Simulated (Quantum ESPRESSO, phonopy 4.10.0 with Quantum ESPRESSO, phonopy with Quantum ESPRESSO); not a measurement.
# RbH (Fm-3m): linear response and finite displacements, part 2 of 2

Wanted: force constants of RbH (Fm-3m) by two methods.

Quantum ESPRESSO 7.5; DFT LDA, scalar-relativistic, plane waves, PseudoDojo norm-conserving pseudopotentials.

So far. Step 9 (Modes with the sum rule): The rule moves no optical mode by more than 0.1 cm⁻¹. Step 12 (Modes along a direction of q (1 0 0)): The field moves one mode, from 482 to 760 cm⁻¹; the others stay. The relaxed cell has a = 5.786 Å (conventional setting).

The database entry behind the starting cell differs from later determinations by our own check (0.1 to 0.3 % short, probably kX units), so it need not match the best structure at ambient conditions.

### 16. Force constants by phonopy

Forces over shifts give the constants, and symmetry fills in the rest; only wavevectors that fit the supercell are exact.

This step: DFT LDA, scalar-relativistic, plane waves, PseudoDojo norm-conserving pseudopotentials (phonopy 4.10.0 with Quantum ESPRESSO 7.5).

The input, phonons.py:

```python
import numpy as np
from ase.io import read
from phonopy import Phonopy
from phonopy.structure.atoms import PhonopyAtoms

cell = PhonopyAtoms(symbols=['Rb', 'H'],
                    cell=[[-2.89297909, 0.0, 2.89297909], [0.0, 2.89297909, 2.89297909], [-2.89297909, 2.89297909, 0.0]],
                    scaled_positions=[[0.0, 0.0, 0.0], [0.5, 0.5, 0.5]])
ph = Phonopy(cell, supercell_matrix=np.diag([2, 2, 2]), primitive_matrix=np.eye(3))
ph.generate_displacements(distance=0.03)
n = len(ph.supercells_with_displacements)
print('displaced supercells:', n, 'of', len(ph.supercell), 'atoms')
forces = np.array([read(f'disp-{i + 1:03d}.out', format='espresso-out').get_forces() for i in range(n)])
ph.forces = forces - forces.mean(axis=1, keepdims=True)
ph.produce_force_constants()
ph.symmetrize_force_constants()
ph.run_mesh([2, 2, 2], is_gamma_center=True)
m = ph.get_mesh_dict()
for q, w, f in zip(m['qpoints'], m['weights'], m['frequencies']):
    print('q', np.round(q, 4), 'weight', w, 'THz', np.round(f, 3))
ph.run_mesh([15, 15, 15], is_gamma_center=True)
ph.run_thermal_properties(temperatures=[100, 300, 600, 900], cutoff_frequency=0.05)
for t, F, S, C in zip(*ph.thermal_properties.thermal_properties):
    print(f'T {t:.0f} K  F {F:.3f} kJ/mol  S {S:.3f} J/K/mol  Cv {C:.3f} J/K/mol')
```

Command:

```sh
> python phonons.py
```

Numbers from this step:

| Property | Result |
| --- | --- |
| mean frequency | 329.4 cm⁻¹ |
| Debye temperature (second moment) | 792 K |
| logarithmic mean frequency | 191.3 cm⁻¹ |
| highest optical zone-centre mode (no LO-TO term) | 482.6 cm⁻¹ |
| lowest optical zone-centre mode | 482.6 cm⁻¹ |
| lowest mode on the q mesh (acoustic ones at the zone centre apart) | 51.08 cm⁻¹ |
| zero-point energy per atom | 61.26 meV |
| heat capacity at 300 K | 19.00 J/(mol atoms K) |
| vibrational entropy at 300 K | 30.73 J/(mol atoms K) |

No LO-TO term; unit eigenvectors of the mass-weighted matrix. The modes at Γ (shares of kinetic energy by element, %):

```tsv
mode	frequency (cm⁻¹)	symmetry	Rb %	H %
1	0.0	T1u	99	1
2	0.0	T1u	99	1
3	0.0	T1u	99	1
4	482.6	T1u	1	99
5	482.6	T1u	1	99
6	482.6	T1u	1	99
```

Frequencies (cm⁻¹) at each irreducible wavevector; negative means imaginary. Frequencies by wavevector:

```tsv
q (fractions)	star	mode 1	mode 2	mode 3	mode 4	mode 5	mode 6
0 0 0	1	0	0	0	482.6	482.6	482.6
-0.5 0 0	4	57.14	57.14	95.51	557.2	557.2	759.6
-0.5 -0.5 0	3	51.08	51.08	92.14	526.4	526.4	609.5
```

Phonopy, LO-TO term from ph.x's tensors. Phonon branches along the path, in cm⁻¹:

```tsv
point	branch 1	branch 2	branch 3	branch 4	branch 5	branch 6
Γ	0	0	0	483	483	760
halfway	38	38	78	530	530	709
X	51	51	92	526	526	610
halfway	53	59	90	529	548	608
U	56	74	83	534	599	604
jump to K	56	74	83	534	599	604
halfway	47	52	75	520	554	736
Γ	0	0	0	483	483	760
halfway	43	43	67	521	521	760
L	57	57	96	557	557	760
halfway	59	67	88	546	574	688
W	68	75	75	565	586	586
halfway	60	60	88	546	548	606
X	51	51	92	526	526	610
```

The phonon density of states has structure finer than the step of the table below, so its rows give means over 25 cm⁻¹, whole bins alone (the curve runs from -10 to 793 cm⁻¹). Peaks (cm⁻¹: height): H 540.5: 0.0492; Rb 55.7: 0.0786, 86.0: 0.0510.

Phonopy on the run's constants, 17x17x17 mesh, Gaussian sigma 5.7 cm-1. Phonon density of states against wavenumber; means over each step; values in 1/cm⁻¹/cell:

```tsv
wavenumber (cm⁻¹)	H	Rb
25	5.2e-5	0.00666
50	1.7e-4	0.0525
75	7.9e-5	0.0458
100	1.1e-5	0.0145
125	0	3.0e-6
150	0	0
175	0	0
200	0	0
225	0	0
250	0	0
275	0	0
300	0	0
325	0	0
350	0	0
375	0	0
400	0	0
425	0	0
450	0	0
475	3.5e-4	2.5e-6
500	0.00381	2.7e-5
525	0.0220	8.0e-5
550	0.0348	8.4e-5
575	0.0157	3.3e-5
600	0.00591	7.2e-6
625	0.00516	0
650	0.00497	0
675	0.00543	1.0e-7
700	0.00613	9.1e-6
725	0.00714	1.5e-5
750	0.00765	3.4e-5
775	6.1e-4	4.4e-6
```

Harmonic thermodynamic functions per atom, summed over the density of states scaled to three modes an atom; melting is ignored. Thermodynamic functions:

```tsv
T (K)	F_vib (meV/atom)	S (J/mol-atom/K)	C_V (J/mol-atom/K)
0	61.26	0	0
50	59.95	7.029	9.368
100	54.23	14.45	11.79
200	34.13	23.72	15.6
300	5.78	30.73	19
400	-29.16	36.51	21.05
500	-69.57	41.34	22.25
600	-114.6	45.47	22.99
700	-163.6	49.05	23.47
800	-216.1	52.21	23.79
900	-271.7	55.03	24.02
1000	-330.1	57.57	24.19
```

The path and the densities of states were interpolated afterwards from the same force constants, with ph.x's ε∞ and Born charges for the LO-TO term.

### 17. The two compared: QE ph.x and QE displaced cells

Numbers from this step:

- root-mean-square difference: 0.09 cm⁻¹
- largest difference: 0.14 cm⁻¹
- root-mean-square difference on the path: 0.1 cm⁻¹
- largest difference on the path: 0.2 cm⁻¹

The 12 of 15 modes that differ most. Frequencies side by side:

```tsv
q (reciprocal lattice)	mode	QE ph.x (cm⁻¹)	QE displaced cells (cm⁻¹)
0 0 0	4	482.4	482.6
0 0 0	5	482.4	482.6
0 0 0	6	482.4	482.6
0 0 -0.5	4	557.1	557.2
0 0 -0.5	5	557.1	557.2
0 0 -0.5	6	759.5	759.6
0 -0.5 -0.5	1	51.11	51.08
0 -0.5 -0.5	2	51.11	51.08
0 -0.5 -0.5	3	92.28	92.14
0 -0.5 -0.5	4	526.3	526.4
0 -0.5 -0.5	5	526.3	526.4
0 -0.5 -0.5	6	609.5	609.5
```

The two runs side by side. Further quantities:

```tsv
quantity	QE ph.x	QE displaced cells
CPU time (s, shared host)	1100	1100
```

The interpolated bands of the two lie on top of each other.

At the solved wavevectors the largest difference (acoustic modes at Γ apart) is 0.02 % of the highest mode.

### 18. Summary of results

```json
{"space group after relaxation": "Fm-3m", "volume per atom": "24.2 Å³", "gap on the k-mesh": "2.43 eV", "highest optical zone-centre mode (no LO-TO term)": "482.4 cm⁻¹", "highest mode moved by the LO-TO term": "760.2 cm⁻¹", "mean high-frequency dielectric constant": "3.16", "largest Born charge in size (third of the trace)": "1.03 e", "mean static dielectric constant": "7.84", "q mesh": "2×2×2", "lowest mode on the q mesh (acoustic ones at the zone centre apart)": "51.1 cm⁻¹", "zero-point energy per atom": "61.3 meV", "heat capacity at 300 K": "19.0 J/(mol atoms K)", "vibrational entropy at 300 K": "30.6 J/(mol atoms K)", "imaginary modes on the q mesh": "none"}
```

**Reading.** QE ph.x and QE displaced cells agree to 0.14 cm⁻¹ (0.02 % of the highest mode compared) on all solved modes but the acoustic ones at Γ, without the LO-TO term. RbH (Fm-3m) is dynamically stable on the 2×2×2 mesh; its spectrum reaches 760 cm⁻¹. At the LDA level the optical modes of RbH (Fm-3m) at the zone centre (no LO-TO term) lie at 482 cm⁻¹. Along the directions run, the highest mode that the macroscopic field moves lies at 760 cm⁻¹. Lattice motion raises the mean dielectric constant from 3.157 to 7.838. The Lyddane-Sachs-Teller relation holds: (ωLO/ωTO)² is 2.48 and ε₀/ε∞ is 2.48. These are harmonic frequencies at zero temperature: anharmonic shifts and linewidths and thermal expansion are left out. The q mesh stands for a supercell only 8.2 Å across, so branches between the solved wavevectors are rough.

Wall times in the study that this comes from, which may hold more runs than are used here (LDA, RbH, cutoff 74 Ry), on shared hosts:

| program | run | atoms | k-mesh | q-mesh | supercell | hardware | runs | wall time |
| --- | --- | --- | --- | --- | --- | --- | --- | --- |
| Quantum ESPRESSO's pw.x | SCF | 2 | 6×6×6 | – | – | 2 MPI ranks of Arm Neoverse N1 | 2 | 9 to 11 s each |
| Quantum ESPRESSO's pw.x | cell relaxation | 2 | 6×6×6 | – | – | 2 MPI ranks of Arm Neoverse N1 | 1 | 79 s |
| Quantum ESPRESSO's ph.x | phonons by linear response | 2 | 6×6×6 | 2×2×2 | – | 2 MPI ranks of Arm Neoverse N1 | 1 | 9.3 min |
| Quantum ESPRESSO's q2r.x | real-space force constants | 2 | 6×6×6 | 2×2×2 | – | 1 thread of Arm Neoverse N1 | 1 | 0.57 s |
| Quantum ESPRESSO's matdyn.x | phonon dispersion | 2 | 6×6×6 | 2×2×2 | – | 1 thread of Arm Neoverse N1 | 2 | 0.56 to 0.58 s each |
| Quantum ESPRESSO's matdyn.x | phonon density of states | 2 | 6×6×6 | 2×2×2 | – | 1 thread of Arm Neoverse N1 | 1 | 7.3 s |
| Quantum ESPRESSO's dynmat.x | zone-centre modes, IR and Raman | 2 | 6×6×6 | – | – | 1 thread of Arm Neoverse N1 | 3 | 0.51 to 0.52 s each |
| Quantum ESPRESSO's pw.x | SCF | 16 in the unit cell | 3×3×3 | – | 2×2×2 | 1 thread of Arm Neoverse N1 | 2 | 10 min each |

Each time is that of one step. Some steps read the files of earlier runs, which need not all be listed here.

[Host names and launcher messages were left out of these logs when they were recorded.]

[Logs are printed without paths, hosts, clocks, repeated set-up lines and the standing remarks that a program may print on its own settings, such as how far it seeks lower states.]

[Hosts, paths, dates, database ids (printed as entryN), source tags and the programs' standing remarks are cut or masked in the printed files.]
